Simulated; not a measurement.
# Angle-resolved view of the (001) face of LiPd (8-atom slab), part 3 of 3

How far below the vacuum do the levels of the (001) face of LiPd (8-atom slab) lie, and where along the normal do they sit?

DFT, PBEsol, plane-wave PAW, default files, scalar-relativistic (the session's first sound run).

So far, work function, upper face (eV): step 2 (relaxation) 3.63.

### Step 3. Bands by layer (continued)

This run's widths, added to any smearing of the DOS itself: Gaussian 0.2 eV, Lorentzian 0.05 eV plus 0.03 an eV of depth. Table of intensity by binding energy, zero at the Fermi level; values in % of the maximum within 13 eV:

| binding energy (eV) | 21.2 eV | 100 eV | 1486.7 eV | 5414.7 eV | 5950 eV |
| --- | --- | --- | --- | --- | --- |
| -1.25 | 0.505 | 0.504 | 0.529 | 0.545 | 0.546 |
| -1.00 | 0.606 | 0.606 | 0.637 | 0.658 | 0.659 |
| -0.75 | 0.754 | 0.759 | 0.793 | 0.823 | 0.825 |
| -0.50 | 1.00 | 1.03 | 1.05 | 1.10 | 1.10 |
| -0.25 | 1.89 | 2.09 | 1.93 | 2.02 | 2.03 |
| 0.00 | 12.0 | 15.0 | 11.2 | 11.7 | 11.7 |
| 0.25 | 21.1 | 24.9 | 21.2 | 22.8 | 22.9 |
| 0.50 | 23.3 | 24.6 | 26.9 | 30.6 | 30.8 |
| 0.75 | 33.0 | 32.6 | 39.4 | 44.8 | 45.1 |
| 1.00 | 40.7 | 35.2 | 51.3 | 58.4 | 58.8 |
| 1.25 | 67.8 | 60.2 | 77.6 | 82.7 | 83.0 |
| 1.50 | 86.2 | 80.7 | 92.1 | 93.9 | 93.9 |
| 1.75 | 93.0 | 88.5 | 97.0 | 97.3 | 97.3 |
| 2.00 | 87.3 | 82.5 | 91.7 | 92.5 | 92.6 |
| 2.25 | 92.2 | 90.1 | 95.2 | 95.6 | 95.7 |
| 2.50 | 97.6 | 97.4 | 99.3 | 99.3 | 99.3 |
| 2.75 | 94.0 | 94.0 | 95.5 | 95.5 | 95.5 |
| 3.00 | 77.2 | 79.3 | 77.4 | 77.2 | 77.2 |
| 3.25 | 79.3 | 80.5 | 79.0 | 78.0 | 78.0 |
| 3.50 | 98.5 | 98.2 | 97.7 | 95.4 | 95.3 |
| 3.75 | 83.7 | 85.4 | 81.4 | 78.9 | 78.8 |
| 4.00 | 53.3 | 54.9 | 51.6 | 50.3 | 50.2 |
| 4.25 | 42.0 | 43.7 | 40.1 | 39.0 | 39.0 |
| 4.50 | 34.9 | 37.7 | 32.2 | 30.9 | 30.9 |
| 4.75 | 17.6 | 20.4 | 15.4 | 14.8 | 14.8 |
| 5.00 | 7.65 | 9.72 | 6.26 | 6.24 | 6.28 |
| 5.25 | 4.99 | 6.79 | 3.85 | 3.95 | 3.99 |
| 5.50 | 3.78 | 5.33 | 2.83 | 2.94 | 2.97 |
| 5.75 | 2.62 | 3.75 | 1.93 | 2.00 | 2.02 |
| 6.00 | 1.51 | 2.03 | 1.20 | 1.22 | 1.23 |
| 6.25 | 0.937 | 1.11 | 0.830 | 0.830 | 0.833 |
| 6.50 | 0.706 | 0.789 | 0.654 | 0.650 | 0.652 |
| 6.75 | 0.575 | 0.627 | 0.542 | 0.539 | 0.539 |
| 7.00 | 0.484 | 0.521 | 0.461 | 0.458 | 0.458 |
| 7.25 | 0.415 | 0.443 | 0.399 | 0.396 | 0.396 |
| 7.50 | 0.362 | 0.383 | 0.349 | 0.347 | 0.347 |

Maxima picked by a test of local sharpness, so broad peaks and shoulders can be missing; peaks within 0.45 eV of a curve's cut are left out. Valence peaks, by row:

| photon energy (eV) | binding energy (eV) | height (% of the maximum within 13 eV) | main shell | its share (%) |
| --- | --- | --- | --- | --- |
| 21.2 | 3.55 | 100 | Pd 4d | 97.66 |
| 21.2 | 2.45 | 98.21 | Pd 4d | 97.62 |
| 21.2 | 1.7 | 93.57 | Pd 4d | 98.66 |
| 100 | 3.55 | 100 | Pd 4d | 94.09 |
| 100 | 2.45 | 97.95 | Pd 4d | 93.55 |
| 100 | 1.7 | 89.09 | Pd 4d | 96.41 |
| 100 | 0.8 | 33.42 | Pd 4d | 79.03 |
| 100 | 0.2 | 25.45 | Pd 4d | 66.08 |
| 1487 | 3.55 | 98.81 | Pd 4d | 99.87 |
| 1487 | 2.45 | 100 | Pd 4d | 99.84 |
| 1487 | 1.7 | 97.57 | Pd 4d | 99.88 |
| 5415 | 3.5 | 96.29 | Pd 4d | 99.63 |
| 5415 | 2.45 | 100 | Pd 4d | 99.54 |
| 5415 | 1.7 | 97.88 | Pd 4d | 99.64 |
| 5950 | 3.5 | 96.16 | Pd 4d | 99.58 |
| 5950 | 2.45 | 100 | Pd 4d | 99.49 |
| 5950 | 1.7 | 97.88 | Pd 4d | 99.6 |

The planar mean, electrostatic potential oscillates, so the rows of the table below give means over windows of 1 Å about each position, cut where the curve ends. Its maxima inside the range that stand out by 2 % of the span (Å: eV): 1.6: 5.48, 7.7: 1.64, 9.4: 0.881, 11.9: 0.771, 13.6: 0.839, 15.9: 0.722, 17.7: 0.831, 20.0: 0.200. Its minima: 6.4: -18.0, 8.6: -5.03, 10.6: -18.3, 12.7: -5.40, 14.7: -18.4, 16.9: -5.44, 18.9: -18.4, 20.9: -6.14.

From the Fermi level. Planar mean, electrostatic potential against z; means over each step:

| z (Å) | planar mean, electrostatic potential (eV) |
| --- | --- |
| 0 | 4.78 |
| 1 | 5.26 |
| 2 | 5.48 |
| 3 | 5.47 |
| 4 | 5.41 |
| 5 | 4.28 |
| 6 | -8.90 |
| 7 | -9.02 |
| 8 | -0.827 |
| 9 | -2.05 |
| 10 | -7.18 |
| 11 | -11.8 |
| 12 | -1.05 |
| 13 | -2.91 |
| 14 | -5.08 |
| 15 | -13.5 |
| 16 | -0.867 |
| 17 | -3.59 |
| 18 | -2.96 |
| 19 | -14.8 |
| 20 | -1.97 |
| 21 | -4.47 |
| 22 | 1.24 |
| 23 | 3.26 |
| 24 | 3.63 |
| 25 | 3.68 |
| 26 | 3.76 |
| 27 | 4.26 |

Shapes are the site's partial DOS without matrix elements, which overweights lines from ligand s bands. Table of intensity, Pd L-beta2 by emission energy less the core level's binding energy, zero at the Fermi level; read off at these points:

emission energy less the core level's binding energy (eV), intensity, Pd L-beta2 (% of the unpolarised maximum) and a bar:
```
    -7.50        8.9 
    -7.00       11.2 #
    -6.50       14.5 ##
    -6.00       19.3 ###
    -5.50       26.5 ######
    -5.00       37.3 #########
    -4.50       51.9 ##############
    -4.00       68.5 ####################
    -3.50       83.5 #########################
    -3.00       94.1 ############################
    -2.50       99.5 ##############################
    -2.33      100.0 ##############################
    -2.00       98.8 ##############################
    -1.50       91.3 ###########################
    -1.00       77.4 #######################
    -0.50       60.0 #################
     0.00       43.3 ###########
     0.50       30.3 #######
     1.00       21.5 ####
```

Shapes are the site's partial DOS without matrix elements, which overweights lines from ligand s bands. Emission peaks, by row:

| line | energy (eV) | height (%) |
| --- | --- | --- |
| Pd L-beta2 | -2.3 | 100 |

The broadened DOS, unweighted empty DOS by E, zero at the Fermi level; read off at these points:

| E (eV) | broadened DOS, unweighted empty DOS (states/eV/cell) |
| --- | --- |
| -0.93 | 4.2e-5 |
| -0.72 | 0.00152 |
| -0.62 | 0.00686 |
| -0.42 | 0.0781 |
| -0.23 | 0.422 |
| -0.03 | 1.15 |
| 0.07 | 1.54 |
| 0.28 | 2.10 |
| 0.47 | 2.47 |
| 0.57 | 2.63 |
| 0.78 | 2.77 |
| 0.97 | 2.72 |
| 1.18 | 2.74 |
| 1.27 | 2.81 |
| 1.48 | 2.97 |
| 1.68 | 3.01 |
| 1.77 | 2.98 |
| 1.98 | 2.89 |
| 2.17 | 2.73 |
| 2.38 | 2.55 |
| 2.48 | 2.55 |
| 2.67 | 2.69 |

The spectra weight each projected shell by its atomic cross section (Dirac–Hartree–Slater) and angular factor, for unpolarised light with the analyser at 90° from the beam. Broadening, on top of any smearing of the DOS itself: a Gaussian of 0.2 eV and a Lorentzian of 0.05 eV plus 0.03 times the binding energy (full widths), Fermi edge at 300 K. Each atom is damped by exp[−depth/(λ cos θ)], θ = 60° from the normal, λ from the universal curve. Curves are cut 10 eV under the photon energy, above any shell that the free atom's threshold puts out of reach, or at the lower edge of the window: 7.8 eV at 21.2 eV, 7.8 eV at 100 eV, 7.8 eV at 1486.7 eV, 7.8 eV at 5414.7 eV and 7.8 eV at 5950 eV. A star in tables and legends marks shells that hold the states left over by the projection (4.8 % of the filled ones), a stand-in for orbitals that the files don't project on. Dipole terms alone, which is rough above 3 keV; no background, satellites or final-state effects.

How the area divides among the shells (%):

| shell | 21.2 eV | 100 eV | 1486.7 eV | 5414.7 eV | 5950 eV |
| --- | --- | --- | --- | --- | --- |
| Li 2s | 3.4 | 9.6 | 0.1 | 0.1 | 0.1 |
| Pd 4d | 96.4 | 90.1 | 99.8 | 99.3 | 99.2 |

Regions along c: top from 17.9 to 24.9 Å, middle from 10.7 to 16.7 Å, bottom from 2.5 to 9.6 Å.

States with weight above 0.08 nearest the zero at K of the zone, within the window kept, -5.9 to 2.9 eV (levels that the program groups as degenerate share a row):

| E (eV) | weight, total | weight, top | weight, middle | weight, bottom |
| --- | --- | --- | --- | --- |
| -2.72 | 1.00 | 0.41 | 0.42 | 0.01 |
| -2.66 | 1.00 | 0.04 | 0.75 | 0.01 |
| -2.48 | 1.00 | 0.39 | 0.47 | 0.01 |
| -2.32 | 1.00 | 0.00 | 0.00 | 0.99 |
| -2.26 | 1.00 | 0.00 | 0.03 | 0.94 |
| -2.19 | 1.00 | 0.37 | 0.31 | 0.08 |
| -2.02 | 1.00 | 0.00 | 0.00 | 0.99 |
| -1.99 | 1.00 | 0.00 | 0.00 | 1.00 |
| -1.81 | 1.00 | 0.14 | 0.63 | 0.09 |
| -1.01 | 1.00 | 0.00 | 0.04 | 0.92 |

States with weight above 0.08 nearest the zero at Γ of the zone, within the window kept, -5.9 to 2.9 eV (levels that the program groups as degenerate share a row):

| E (eV) | weight, total | weight, top | weight, middle | weight, bottom |
| --- | --- | --- | --- | --- |
| -2.07 | 2.00 | 0.00 | 0.00 | 2.00 |
| -1.79 | 1.00 | 0.39 | 0.21 | 0.21 |
| -1.16 | 2.00 | 1.94 | 0.03 | 0.00 |
| -1.07 | 2.00 | 0.03 | 1.87 | 0.00 |
| -1.02 | 2.00 | 0.00 | 1.08 | 0.03 |
| -0.85 | 1.00 | 0.31 | 0.36 | 0.24 |
| -0.32 | 2.00 | 0.00 | 0.00 | 2.00 |
| 0.05 | 1.00 | 0.41 | 0.29 | 0.20 |
| 0.79 | 1.00 | 0.38 | 0.38 | 0.14 |
| 1.61 | 1.00 | 0.01 | 0.14 | 0.78 |

States with weight above 0.08 nearest the zero at M of the zone, within the window kept, -5.9 to 2.9 eV (levels that the program groups as degenerate share a row):

| E (eV) | weight, total | weight, top | weight, middle | weight, bottom |
| --- | --- | --- | --- | --- |
| -1.53 | 1.00 | 0.01 | 0.62 | 0.02 |
| -1.09 | 1.00 | 0.00 | 0.08 | 0.87 |
| -0.80 | 1.00 | 0.00 | 0.00 | 1.00 |
| -0.02 | 1.00 | 1.00 | 0.00 | 0.00 |
| 0.02 | 1.00 | 0.00 | 1.00 | 0.00 |
| 0.04 | 1.00 | 0.00 | 0.41 | 0.00 |
| 0.47 | 1.00 | 0.00 | 0.00 | 1.00 |
| 0.79 | 1.00 | 0.60 | 0.26 | 0.01 |
| 0.98 | 1.00 | 0.24 | 0.55 | 0.06 |
| 1.23 | 1.00 | 0.24 | 0.44 | 0.08 |

The largest force component on a free atom is 0.017 eV/Å, so the atoms are at rest for these settings too. The work function differs by 0.05 eV from that of the relaxation's coarser mesh, a measure of the mesh error. At the Fermi level the DOS is 3.44 states/eV a cell, and on the broadened curves Pd 4d holds 61 % of the total there.

### Step 4. With spin–orbit coupling

This step: DFT, PBEsol, plane-wave PAW, default files, with spin-orbit coupling.

Spin–orbit coupling splits and shifts levels of heavy atoms, so the bands are solved again with spinors.

input.yaml reads:

```yaml
crystal:
  lattice:
    - [2.7673, 0.0, 0.0]
    - [-1.38365, 2.3965520999, 0.0]
    - [0.0, 0.0, 27.4571]
  atoms:
    - { symbol: Li, position: [0.3333333333, 0.6666666667, 0.7593924657] }
    - { symbol: Pd, position: [0.0, 0.0, 0.6884669013] }
    - { symbol: Li, position: [0.3333333333, 0.6666666667, 0.6122668979] }
    - { symbol: Pd, position: [0.0, 0.0, 0.5373476329] }
    - { symbol: Li, position: [0.3333333333, 0.6666666667, 0.4618162226] }
    - { symbol: Pd, position: [0.0, 0.0, 0.38717126] }
    - { symbol: Li, position: [0.3333333333, 0.6666666667, 0.3119521] }
    - { symbol: Pd, position: [0.0, 0.0, 0.23673294] }
kpoints:
  mp_grid: { grid: [18, 18, 1] }
  band_path:
    path:
      - [0.3333333333333, 0.3333333333333, 0.0]
      - [0.0, 0.0, 0.0]
      - [0.5, 0.0, 0.0]
      - [0.3333333333333, 0.3333333333333, 0.0]
    npoints: 20
scf:
  occupations: { method: fermi_dirac, width: 0.05 }
  n_extra_bands: 16
hamiltonian:
  xc: pbesol
  pseudopotentials: { kind: paw_fr }
output:
  forces: true
  write_potential: true
  volumetric_format: []
  fatbands: true
efield:
  axis: 3
  dipole_correction: true
magnetization:
  noncollinear: true
  spin_orbit: true
```

The run is started by

```
dft run input.yaml --threads 4 --pin off --max-ram 12288MiB --backend cpu --events-out ev --progress --plain --runs-dir out
```

Numbers of over 12 decimals in the logs are rounded to 6 here.

What it wrote:

```text
[...]
non-collinear run that drives no moment, with spin-orbit: no starting moment large enough to seed its density (crystal.atoms[].spin), no starting occupations that ask for one, no magnetisation constraint and no magnetic field, so the semilocal B_xc is pinned to zero
Crystal: 8 atoms, lattice volume = 182.095 Å³
Basis set: ecut = 420 eV, 3571 PW (Γ), exchange–correlation on 40×40×384 points (8 copies of the dense FFT grid, shifted against one another)
Bands: 100, of which v1, the nominal top of the filled ones, is band 84 counted from 1 (83 counted from 0)
Symmetry: 6 space group operations + 6 with time reversal
[...]
k-points: 37 of 324 (time reversal used)
Projection manifold: j_resolved (fully-relativistic pseudo-atomic orbitals)
[...]
SCF iter   1: F=—  HF=-28460.842393 eV  |F-HF|=—  |Δ(HF+E_count)|=         —  Δρ=1.69e-1  dr2=1.64e2  dr2_m=0.00e0 (ungated)  ethr=3.10e-3  |M|=0.00e0 ∫|m|=0.00e0 μB  |m|>n=0.0e0 m-floor=0.0e0 τ_xc=0.0e0  β_m=1.00  p=0.000 e·Å  D=4.99e-7 V/Å  ΔV_dip=-0.00 eV  dr2_dipole=9.17e1  V_vac-E_F(+/−)=4.75/4.75 eV  ⟨swp⟩=12.7  Hψ=22867  notcnv=0  defer=47
[...]
spin=Noncollinear: LDOS preconditioning applied to the charge; magnetization (m_x, m_y, m_z) channels mix plain (no charge-response kernel on spin).
SCF iter   2: F=—  HF=-28464.877362 eV  |F-HF|=—  |Δ(HF+E_count)|=    4.03e0  Δρ=1.94e-1  dr2=7.26e1  dr2_m=0.00e0 (ungated)  ethr=3.10e-3  |M|=0.00e0 ∫|m|=0.00e0 μB  |m|>n=0.0e0 m-floor=0.0e0 τ_xc=0.0e0  β_m=0.49  p=0.034 e·Å  D=3.37e-2 V/Å  ΔV_dip=-0.92 eV  dr2_dipole=3.47e0  V_vac-E_F(+/−)=3.78/4.69 eV  ⟨swp⟩=4.5  Hψ=10449  notcnv=0  defer=152
[...]
SCF iter  16: F=-28448.699876 eV  HF=-28448.699876 eV  |F-HF|=5.25e-9  |Δ(HF+E_count)|=   2.03e-8  Δρ=1.11e-6  dr2=6.03e-9  dr2_m=0.00e0 (ungated)  ethr=1.19e-10  |M|=0.00e0 ∫|m|=0.00e0 μB  |m|>n=0.0e0 m-floor=0.0e0 τ_xc=0.0e0  p=0.065 e·Å  D=6.50e-2 V/Å  ΔV_dip=-1.78 eV  dr2_dipole=4.31e-10  V_vac-E_F(+/−)=3.68/5.47 eV  ⟨swp⟩=19.8  Hψ=27849  notcnv=0
[...]
SCF 1 converged in 16 iterations: F = -28448.699876 eV  dr2 = 6.03e-9
[...]
SCF converged after 16 iterations
Magnetization: |M| = 0.0000 μB,  M = (+0.0000, +0.0000, +0.0000) μB
Absolute magnetization: 0.0000 μB (∫|m|)
  site 0: m = (+0.0000, +0.0000, +0.0000) μB, |m| = 0.0000 μB  (R = 1.04 Å)
  site 1: m = (+0.0000, +0.0000, +0.0000) μB, |m| = 0.0000 μB  (R = 1.04 Å)
  site 2: m = (+0.0000, +0.0000, +0.0000) μB, |m| = 0.0000 μB  (R = 1.07 Å)
  site 3: m = (+0.0000, +0.0000, +0.0000) μB, |m| = 0.0000 μB  (R = 1.07 Å)
  site 4: m = (+0.0000, +0.0000, +0.0000) μB, |m| = 0.0000 μB  (R = 1.07 Å)
  site 5: m = (+0.0000, +0.0000, +0.0000) μB, |m| = 0.0000 μB  (R = 1.07 Å)
  site 6: m = (+0.0000, +0.0000, +0.0000) μB, |m| = 0.0000 μB  (R = 1.08 Å)
  site 7: m = (+0.0000, +0.0000, +0.0000) μB, |m| = 0.0000 μB  (R = 1.08 Å)
Free energy (F): -28448.699876 eV
[...]
Internal energy: -28448.670806 eV  (E = F + TS)
E sigma→0 (E₀):  -28448.685341 eV
Entropy (-TS):   -0.029070 eV (-3.634 meV/atom)
Fermi energy:    5.308619 eV
Dipole field:    D = 0.064931 V/Å  (p = 0.065341 e·Å, saw-weighted, corrected)
Work function:   Φ+ = 3.6845 eV (in doubt: plateau slope 1.2e-2 eV/Å)   Φ− = 5.4689 eV
[...]
--- Forces (eV/Å), atoms counted from 1 ---
  atom   1  Li     0.00000000     0.00000000    -0.01376755
  atom   2  Pd     0.00000000    -0.00000000     0.00833899
  atom   3  Li     0.00000000     0.00000000    -0.00180091
  atom   4  Pd    -0.00000000    -0.00000000    -0.00004043
  atom   5  Li     0.00000000     0.00000000     0.01153592
  atom   6  Pd    -0.00000000    -0.00000000     0.12428051
  atom   7  Li     0.00000000    -0.00000000    -0.32953090
  atom   8  Pd     0.00000000    -0.00000000     0.20100349
  max |Σ_I F_I| component: 1.91e-5 eV/Å
--- Band table (eV; the first three rows and the last of 37) ---
  k-point 0: bands = [... 80 lower, 4.2615, 4.2615, 4.3564, 4.3564, 4.4000, 4.4000, 4.4521, 4.4521, ... 12 higher]
  k-point 1: bands = [... 80 lower, 4.2351, 4.2444, 4.2810, 4.2841, 4.3123, 4.3138, 4.6604, 4.7721, ... 12 higher]
  k-point 2: bands = [... 80 lower, 4.1899, 4.1949, 4.2431, 4.2436, 4.3451, 4.3531, 4.4022, 4.4569, ... 12 higher]
  k-point 36: bands = [... 80 lower, 8.3437, 8.3460, 8.5263, 8.5521, 8.7076, 8.7096, 9.0131, 9.0133, ... 12 higher]
```

Run time: 4.2 min. Hardware: 4 threads of Arm Neoverse V1, shared host; peak memory 2 GiB.

Numbers from this step:

- free energy: -28448.6999 eV
- energy at zero smearing: -28448.6853 eV
- smearing term TS: 0.02907 eV
- Fermi energy: 5.309 eV
- work function, upper face: 3.685 eV
- work function, lower face: 5.470 eV

Electronic bands along the path, in eV, zero at the Fermi level; # counts the bands kept:

| point | #37 | #38 | #39 | #40 | #41 | #42 | #43 | #44 |
| --- | --- | --- | --- | --- | --- | --- | --- | --- |
| K | -1.79 | -1.79 | -1.00 | -0.99 | 3.04 | 3.04 | 3.22 | 3.24 |
| halfway | -1.41 | -1.26 | -0.78 | -0.77 | -0.74 | -0.71 | -0.65 | -0.65 |
| Γ | -1.17 | -1.17 | -1.13 | -1.13 | -1.05 | -1.05 | -0.95 | -0.95 |
| halfway | -1.43 | -1.35 | -1.33 | -1.32 | -1.25 | -1.25 | -1.22 | -1.21 |
| M | 0.04 | 0.04 | 0.46 | 0.46 | 0.77 | 0.77 | 0.96 | 0.96 |
| halfway | -1.03 | -0.98 | -0.82 | -0.81 | 1.91 | 1.95 | 2.17 | 2.22 |
| K | -1.79 | -1.79 | -1.00 | -0.99 | 3.04 | 3.04 | 3.22 | 3.24 |

Of the projections kept (layer 1, layer 2, layer 3, middle, remaining atoms, not projected), the largest for each band there; the rest of the weight can lie on other orbitals:

| point | #37 | #38 | #39 | #40 | #41 | #42 | #43 | #44 |
| --- | --- | --- | --- | --- | --- | --- | --- | --- |
| K | middle 0.49 | middle 0.50 | remaining atoms 0.98 | remaining atoms 0.98 | not projected 1.00 | not projected 1.00 | not projected 0.97 | not projected 0.97 |
| Γ | middle 0.96 | middle 0.96 | remaining atoms 0.97 | remaining atoms 0.97 | layer 2 0.98 | layer 2 0.98 | middle 0.88 | middle 0.88 |
| M | remaining atoms 0.99 | remaining atoms 0.99 | remaining atoms 1.00 | remaining atoms 1.00 | not projected 0.59 | not projected 0.59 | not projected 0.70 | not projected 0.70 |
| K | middle 0.49 | middle 0.50 | remaining atoms 0.98 | remaining atoms 0.98 | not projected 1.00 | not projected 1.00 | not projected 0.97 | not projected 0.97 |

Side by side:

| quantity | this run | base run | difference |
| --- | --- | --- | --- |
| work function, upper face (eV) | 3.685 | 3.6855 | -5.0e-4 |
| work function, lower face (eV) | 5.4695 | 5.4789 | -0.00940 |

Of the bands kept, 18 cross the Fermi level on this path (spinor bands, one electron each).

### Step 5. Results

- work function: 3.69 eV (other face 5.48 eV)
- states held at the top: -0.02 eV at M (100 % in the top region); -1.16 eV at Γ (97 % in the top region); -2.60 eV at Γ (99 % in the top region)
- Pd 4d centre of the filled part above −10 eV, from the plotted curve, middle: -2.56 eV

In words: The Fermi level of the (001) face of LiPd (8-atom slab) lies 3.69 eV (other face 5.48 eV) below the vacuum. 3 levels of weight over 0.3 between −3.0 and 2.9 eV at the labelled points keep to the outer layers (over 60 % in the top region, under 6 % in the middle), as surface states do (in so thin a slab a quantum-well level with a node in the middle can look the same); of these the nearest to the zero is at -0.02 eV (M). With spin-orbit coupling on, the work function stays within 0.02 eV. Small or evenly spaced maxima in the DOS and spectra can be ripples of the k-mesh or the slab's few quantum-well levels. The program warns of density or levels in the vacuum in some of these runs, so vacuum levels and energy differences can be a little off.

[Logs are printed without paths, hosts, clocks, repeated set-up lines and the standing remarks that a program may print on its own settings, such as how far it seeks lower states.]

[Hosts, paths, dates, database ids (printed as entryN), source tags and the programs' standing remarks are cut or masked in the printed files.]

[Maps of the electrostatic potential energy from the program leave out the sawtooth potential of an applied field or a dipole correction, so their vacuum need not be flat; work functions include it.]
